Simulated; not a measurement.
# A ladder of settings on fluorite-type ScH2, an end member of the LuH2–ScH2 series (96 atoms), part 3 of 3

One fixed geometry of fluorite-type ScH2, an end member of the LuH2–ScH2 series (96 atoms) is solved on a ladder of settings. A setting counts as converged where the r.m.s. difference of forces stays under 1 % of the r.m.s. force.

Kohn-Sham DFT, PBE, PAW (set soft_2), plane waves.

So far. Step 8 (Functional PBEsol): Forces differ from the reference by 2.0 meV/Å r.m.s., 1.4 % of their size; the pressure by -3.0 GPa. Step 9 (Other settings): Forces differ from the reference by 43 meV/Å r.m.s., 31 % of their size; the pressure by +0.48 GPa. The model changes along with numerical settings, so these numbers mix the two.

## (11) What the reference run shows

The comparisons rest on this run, so its electronic structure is set out here.

Length of the force by element:

```
element  coordination  atoms  mean length of the force (eV/Å)  spread   least   most
      H           all     64                            0.152   0.058  0.0723  0.368
     Sc           all     32                            0.310   0.131  0.0805  0.713
```

Intrinsic-atomic-orbital charges by element:

```
element  coordination  atoms  mean charge (e)  spread   least    most
      H           all     64           -0.271  0.0022  -0.276  -0.266
     Sc           all     32            0.542  0.0043   0.533   0.549
```

Density of states as counts of states in windows of 0.5 eV (from the Fermi level), total and the larger projections:

```
from (eV)  to (eV)  total  Sc d   H s  Sc s
      -10       -9    0.0   0.0   0.0   0.0
       -9     -8.5    0.3   0.0   0.1   0.2
     -8.5       -8    2.8   0.0   1.3   1.4
       -8     -7.5    3.5   0.1   1.7   1.7
     -7.5       -7    1.9   0.0   1.1   0.8
       -7     -6.5   11.5   0.9   6.5   3.8
     -6.5       -6    6.9   1.5   3.9   1.4
       -6     -5.5    5.0   1.1   3.0   0.9
     -5.5       -5   23.0   5.6  14.4   2.4
       -5     -4.5   14.7   5.4   8.9   0.1
     -4.5       -4   36.3  10.9  24.3   0.1
       -4     -3.5   11.4   4.7   6.5   0.1
     -3.5       -3    3.8   1.8   2.0   0.0
       -3     -2.5    2.0   0.9   1.1   0.0
     -2.5       -2    2.9   1.3   1.6   0.0
       -2     -1.5    2.2   1.3   0.8   0.1
     -1.5       -1    4.9   4.4   0.0   0.3
       -1     -0.5    9.1   8.2   0.3   0.2
     -0.5        0   17.4  15.9   0.3   0.3
        0      0.5    5.0   4.4   0.2   0.1
      0.5        1   18.3  17.3   0.1   0.2
        1      1.5   25.3  24.9   0.1   0.0
      1.5        2   21.5  20.8   0.1   0.2
```

The stored curve holds about 160 of the 416 electrons; the rest, give or take the few that broadening carries across the Fermi level, lie in deeper levels below its range.

The levels nearest the highest filled one (over half full), pooled over k-points and spins:

```
level less the highest filled one (eV)  occupation
                                -0.012        1.34
                               -0.0095        1.29
                               -0.0075        1.24
                               -0.0054        1.20
                               -0.0039        1.17
                                     0        1.08
                                0.0074       0.912
                                0.0103       0.848
                                0.0125       0.798
                                 0.164           0
                                 0.269           0
                                 0.279           0
```

ELF in the ac plane at fractional y = 0.122, with atoms of H within 0.2 Å of it. It is the smooth field of the valence electrons, not physical close to the nuclei.

Ten even steps from '0' (0.07) to '9' (1.00), each cell a mean:
```
002431000342000023100013310
038995115998301589720279961
169998227999613899951499983
159996116999512799941389982
015762001675100377400047730
000110000011000011000001100
002420000242000133100013310
038984003898401599720169961
169997227999713899951499994
159996116999612799941389982
015762002675100267410047730
000110000110000011000001100
002331000231000034200013310
037995114897201589720279961
169997228999613899951499993
159996117999512799941389983
015762002675100367400047740
000100000110000011000001100
002420000342000133100013310
038984004898301699720179961
169997227999713899951499994
159996116999512799941389982
015762002675100367510047630
000110000110000011000001100
```
Columns run along a (9.6 Å), rows up along c (9.6 Å). Atoms in or near the plane, at fractional coordinates: H at (0.12, 0.12), H at (0.38, 0.13), H at (0.37, 0.37), H at (0.12, 0.38), H at (0.12, 0.62), H at (0.38, 0.63), H at (0.37, 0.88), H at (0.12, 0.88), H at (0.62, 0.12), H at (0.88, 0.13), H at (0.88, 0.37), H at (0.63, 0.37), H at (0.63, 0.63), H at (0.88, 0.62) and more.

Electrostatic potential energy in the ac plane at fractional y = 0.122, with atoms of H within 0.2 Å of it. With pseudopotentials it is smooth inside the atoms' cores, unlike the true potential.

Ten even steps from '0' (-28 eV) to '9' (10 eV), each cell a mean:
```
899999999999988999999999999
999899999989999998999998899
996049999306999930799980289
998469999638999953899984599
999999999999999999999999999
899999889999999999988899999
999999889999999999998999999
999899999989999988999998899
995049999505999920799981189
997379999737999964899994499
999999999999999999999999999
899999999999988999999999998
899999999999988999999999999
999899999989999988999998899
996049999306999930799980289
998469999638999963899994599
999999999999999999999999999
999999889999989999988899999
999999889999999999998999999
999899999989999998999998899
996049999405999920899980189
997379999737999953999995599
999999999999999999999999999
899999999999988999999999998
```
Columns run along a (9.6 Å; values clipped at the 3rd and 97th percentile), rows up along c (9.6 Å). Atoms in or near the plane, at fractional coordinates: H at (0.12, 0.12), H at (0.38, 0.13), H at (0.37, 0.37), H at (0.12, 0.38), H at (0.12, 0.62), H at (0.38, 0.63), H at (0.37, 0.88), H at (0.12, 0.88), H at (0.62, 0.12), H at (0.88, 0.13), H at (0.88, 0.37), H at (0.63, 0.37), H at (0.63, 0.63), H at (0.88, 0.62) and more.

Mean intrinsic-atomic-orbital charges: H -0.27, Sc +0.54 e. Within 0.4 eV of the Fermi level the largest share is Sc d (96 % of the projected weight).

## (12) Local order

Bonds and neighbours are counted at the geometry of the runs.

Density 2.85 g/cm³, 9.120 Å³ an atom.

g(r), total and by pair (bins of 0.2 Å):

```
r (Å)  total   H-H   H-Sc  Sc-Sc
 1.90   0.04  0.00   0.09   0.00
 2.10   4.46  0.00  10.05   0.00
 2.30   1.55  3.49   0.00   0.00
 2.50   0.98  2.22   0.00   0.00
 2.70   0.00  0.00   0.00   0.00
 2.90   0.00  0.00   0.00   0.00
 3.10   0.00  0.00   0.00   0.00
 3.30   2.78  4.16   0.00   8.35
 3.50   1.03  1.55   0.00   3.07
 3.70   0.00  0.00   0.00   0.00
 3.90   3.34  0.00   7.52   0.00
 4.10   1.47  2.51   0.80   0.00
 4.30   0.01  0.03   0.00   0.00
 4.50   0.00  0.00   0.00   0.00
 4.70   0.69  1.01   0.00   2.12
 4.90   0.27  0.42   0.00   0.73
 5.10   0.75  0.00   1.69   0.00
 5.30   3.37  4.45   3.12   0.00
 5.50   0.05  0.12   0.00   0.00
 5.70   0.05  0.08   0.00   0.14
 5.90   2.49  3.73   0.00   7.45
 6.10   0.65  0.00   1.46   0.00
 6.30   1.36  0.00   3.06   0.00
 6.50   0.00  0.00   0.00   0.00
 6.70   0.87  1.30   0.00   2.62
 6.90   0.09  0.13   0.01   0.23
 7.10   3.47  2.61   5.21   0.00
 7.30   0.25  0.56   0.00   0.00
```

Bonds by pair of elements; cutoffs follow the first minimum of g(r), held within bounds set by covalent radii, and pairs that aren't listed don't count as bonded (cutoffs were set anew for this text, so counts can differ from the run's own analysis):

```
pair A-B  cutoff (Å)  bonds  mean length (Å)  spread (Å)  shortest (Å)  B about A  A about B
    H-Sc        2.52    256             2.07       0.027          1.98          4          8
```

How many atoms have how many bonded neighbours:

```
element  mean   4   8
      H     4  64   0
     Sc     8   0  32
```

Bond angles (no mean is given where the spread exceeds 20°):

```
  angle  count  mean (°)  spread (°)
 H-Sc-H    896         -           -
Sc-H-Sc    384       110         1.2
```

First main peaks of g(r), for some of the pairs, lie near 2.39 Å (H-H), 2.07 Å (H-Sc) and 3.38 Å (Sc-Sc). With the cutoffs above, all H atoms have 4 and all Sc atoms have 8 bonded neighbours.

The surroundings of H41, picked at random, nearest first, numbered as they follow in the input and with coordinates relative to it.

```
atom      x      y      z  distance (Å)  bonds  intrinsic-atomic-orbital charge (e)      Fx      Fy  Fz (eV/Å)
 H41   0.00   0.00   0.00          0.00      4                                -0.27   0.162  -0.007     -0.005
 Sc1  -1.19   1.16   1.21          2.06      8                                 0.54   0.071   0.287     -0.229
Sc40  -1.17  -1.21  -1.20          2.07      8                                 0.54   0.061   0.036      0.105
Sc34   1.24  -1.19   1.21          2.10      8                                 0.55  -0.159  -0.239     -0.154
Sc19   1.26   1.19  -1.22          2.12      8                                 0.54  -0.342   0.038      0.247
 H87  -2.34  -0.02  -0.03          2.34      4                                -0.27  -0.176   0.024      0.168
 H45   0.01   0.00  -2.36          2.36      4                                -0.27   0.087  -0.085     -0.137
 H33   0.02  -0.03   2.37          2.37      4                                -0.27   0.022   0.081      0.074
 H48  -0.01  -2.39   0.02          2.39      4                                -0.27   0.165  -0.035     -0.025
 H24   0.03   2.42   0.01          2.42      4                                -0.28  -0.012  -0.165     -0.040
 H39   2.42  -0.04  -0.03          2.42      4                                -0.27  -0.051   0.212      0.134
```

The column of bonds counts only the pairs H-Sc within 2.52 Å; other neighbours, such as metal atoms beside each other in a compound, aren't counted, and periodic images can show an atom twice.

## (13) Summary of results

| Property | Result |
| --- | --- |
| free energy per atom | -723.1940 eV/atom |
| density | 2.851 g/cm³ |
| pressure | -0.5238 GPa |
| r.m.s. force component | 0.1358 eV/Å |
| wall time of the 8 DFT runs | 22 min |

In words: Tightening the reference moves its forces by 0.014 % with the preset high at the same cutoff, within the tolerance. No finished run tests a higher cutoff or a denser k-mesh on its own, so convergence there is open, and in a cell without a clear gap sampling can be the largest error. Of the other numerical variants, cutoff 250 eV (4.8 %) and Γ point alone (53 %) lie over 1 %. Among the changes of functional, dispersion, potentials or spin set against this reference that can be judged, functional PBEsol moves the forces most, by 2.0 meV/Å r.m.s. (1.4 %). Left aside here: hamiltonian.hubbard.double_counting = "amf", hamiltonian.hubbard.sites = [{"species": "Sc", "l": "d", "u_eff": 1.0}] and kpoints.mp_grid.shift = [0.5, 0.5, 0.5] (43 meV/Å).

24 levels are partly filled, by over 2 % (on the run's k-points): no clear gap opens at this level. With the cutoffs above, all H atoms have 4 and all Sc atoms have 8 bonded neighbours.

What to keep in mind: The geometry was built by rule, was displaced at random and isn't relaxed at this level: its force components are 0.14 eV/Å r.m.s.

Measured cost of this study's runs, whether or not they are used above (ScH2, 96 atoms), all on 4 threads of Arm Neoverse N1, shared host:

| run | level | k-mesh | cutoff | runs | wall time |
| --- | --- | --- | --- | --- | --- |
| SCF and DOS | PBE | 2×2×2 | 420 eV | 2 | 2.6 min each |
| SCF and DOS (altered settings) | PBE | 1×1×1 | 420 eV | 1 | 15 s |
| SCF and DOS | PBE | 2×2×2 | 800 eV | 1 | 7.6 min |
| SCF and DOS | revPBE | 2×2×2 | 420 eV | 1 | 2.5 min |
| SCF and DOS (altered settings) | PBE | 2×2×2 | 250 eV | 1 | 76 s |
| SCF and DOS | PBEsol | 2×2×2 | 420 eV | 1 | 2.4 min |
| SCF and DOS (altered settings) | PBE+U | 2×2×2 | 420 eV | 1 | 3.2 min |

[Logs are printed without paths, hosts, clocks, repeated set-up lines and the standing remarks that a program may print on its own settings, such as how far it seeks lower states.]

[Hosts, paths, dates, database ids (printed as entryN), source tags and the programs' standing remarks are cut or masked in the printed files.]
